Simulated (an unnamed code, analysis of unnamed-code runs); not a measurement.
# SnO2 (P4_2/mnm), V_O hop (2.6 Å): barriers by charge state

Aim: compare the barrier of one jump in SnO2 (P4_2/mnm) across charge states. The case: V_O hop (2.6 Å), in a cell of 72 host atoms with 1 O taken out.

Main program and level: analysis of the unnamed code runs 0.2.0; migration barriers of one hop by charge state from climbing-image bands, PBEsol; no image-charge correction, which largely cancels along a path; PAW set soft_1.

### Step 1. The starting structure

The cell holds 71 atoms: 24 Sn and 47 O. Cell: a = 9.536 Å, b = 9.536 Å, c = 9.636 Å, α = 90.0°, β = 90.0°, γ = 90.0°. It derives from SnO2 (space group P4_2/mnm). Nearest the centre at fractional (0.500, 0.500, 0.500): O44 at 1.31 Å, Sn67 at 1.61 Å, Sn61 at 1.61 Å, O70 at 2.62 Å, O18 at 2.62 Å, O12 at 2.62 Å, O64 at 2.62 Å, Sn25 at 3.37 Å.

Coordinates:

```xyz
71
Lattice="9.5356 0.0000 0.0000 0.0000 9.5356 0.0000 0.0000 0.0000 9.6357" Properties=species:S:1:pos:R:3 pbc="T T T"
Sn    2.3839    2.3839    1.6060
Sn    0.0000    0.0000    0.0000
O     0.9237    3.8442    1.6060
O     3.8442    0.9237    1.6060
O     1.4602    1.4602    0.0000
O     3.3076    3.3076    0.0000
Sn    2.3839    2.3839    4.8179
Sn    0.0000    0.0000    3.2119
O     0.9237    3.8442    4.8179
O     3.8442    0.9237    4.8179
O     1.4602    1.4602    3.2119
O     3.3076    3.3076    3.2119
Sn    2.3839    2.3839    8.0298
Sn    0.0000    0.0000    6.4238
O     0.9237    3.8442    8.0298
O     3.8442    0.9237    8.0298
O     1.4602    1.4602    6.4238
O     3.3076    3.3076    6.4238
Sn    2.3839    7.1517    1.6060
Sn    0.0000    4.7678    0.0000
O     0.9237    8.6120    1.6060
O     3.8442    5.6915    1.6060
O     1.4602    6.2281    0.0000
O     3.3076    8.0754    0.0000
Sn    2.3839    7.1517    4.8179
Sn    0.0000    4.7678    3.2119
O     0.9237    8.6120    4.8179
O     1.4602    6.2281    3.2119
O     3.3076    8.0754    3.2119
Sn    2.3839    7.1517    8.0298
Sn    0.0000    4.7678    6.4238
O     0.9237    8.6120    8.0298
O     3.8442    5.6915    8.0298
O     1.4602    6.2281    6.4238
O     3.3076    8.0754    6.4238
Sn    7.1517    2.3839    1.6060
Sn    4.7678    0.0000    0.0000
O     5.6915    3.8442    1.6060
O     8.6120    0.9237    1.6060
O     6.2281    1.4602    0.0000
O     8.0754    3.3076    0.0000
Sn    7.1517    2.3839    4.8179
Sn    4.7678    0.0000    3.2119
O     5.6915    3.8442    4.8179
O     8.6120    0.9237    4.8179
O     6.2281    1.4602    3.2119
O     8.0754    3.3076    3.2119
Sn    7.1517    2.3839    8.0298
Sn    4.7678    0.0000    6.4238
O     5.6915    3.8442    8.0298
O     8.6120    0.9237    8.0298
O     6.2281    1.4602    6.4238
O     8.0754    3.3076    6.4238
Sn    7.1517    7.1517    1.6060
Sn    4.7678    4.7678    0.0000
O     5.6915    8.6120    1.6060
O     8.6120    5.6915    1.6060
O     6.2281    6.2281    0.0000
O     8.0754    8.0754    0.0000
Sn    7.1517    7.1517    4.8179
Sn    4.7678    4.7678    3.2119
O     5.6915    8.6120    4.8179
O     8.6120    5.6915    4.8179
O     6.2281    6.2281    3.2119
O     8.0754    8.0754    3.2119
Sn    7.1517    7.1517    8.0298
Sn    4.7678    4.7678    6.4238
O     5.6915    8.6120    8.0298
O     8.6120    5.6915    8.0298
O     6.2281    6.2281    6.4238
O     8.0754    8.0754    6.4238
```

The cell's shortest repeat is 9.5 Å.

### Step 2. The bands

Climbing-image bands with the unnamed code at one point at (¼, ¼, ¼), on 4 threads of Arm Neoverse V1, shared host:

| charge | moment (μB) | images | iterations | energies along the band (eV) | time |
| --- | --- | --- | --- | --- | --- |
| +2 | 0 | 5 | 5 | 0.00, 0.30, 0.89, 1.21, 0.89, 0.30, 0.00 | 13 min |
| 0 | 0 | 5 | 6 | 0.00, 0.55, 1.59, 2.10, 1.59, 0.55, 0.00 | 16 min |

### Step 3. Barriers and rates

Arrhenius rates with an assumed prefactor of 1e13 per second. The hop rate by temperature:

| temperature (K) | charge +2 (1/s) | charge +0 (1/s) |
| --- | --- | --- |
| 200 | 4.3e-18 | 1.3e-40 |
| 300 | 5.7e-8 | 5.4e-23 |
| 400 | 0.00653 | 3.5e-14 |
| 600 | 753 | 2.3e-5 |
| 800 | 2.6e5 | 0.595 |
| 1000 | 8.4e6 | 263 |

### Step 4. Results

| Item | Value |
| --- | --- |
| barrier at charge plus 2 | 1.21 eV |
| barrier at charge 0 | 2.10 eV |

In words: The barrier is lowest at charge +2 (1.21 eV) and highest at 0 (2.10 eV). No image-charge correction is applied. The order of the top as a saddle was not checked for all atoms, so a bent path could be lower. Keep in mind: one k-point off the zone centre stands for the whole zone; spin–orbit coupling, which can matter with heavy atoms, is left out.

[Logs are printed without paths, hosts, clocks, repeated set-up lines and the standing remarks that a program may print on its own settings, such as how far it seeks lower states.]

[Hosts, paths, dates, database ids (printed as entryN), source tags and the programs' standing remarks are cut or masked in the printed files.]
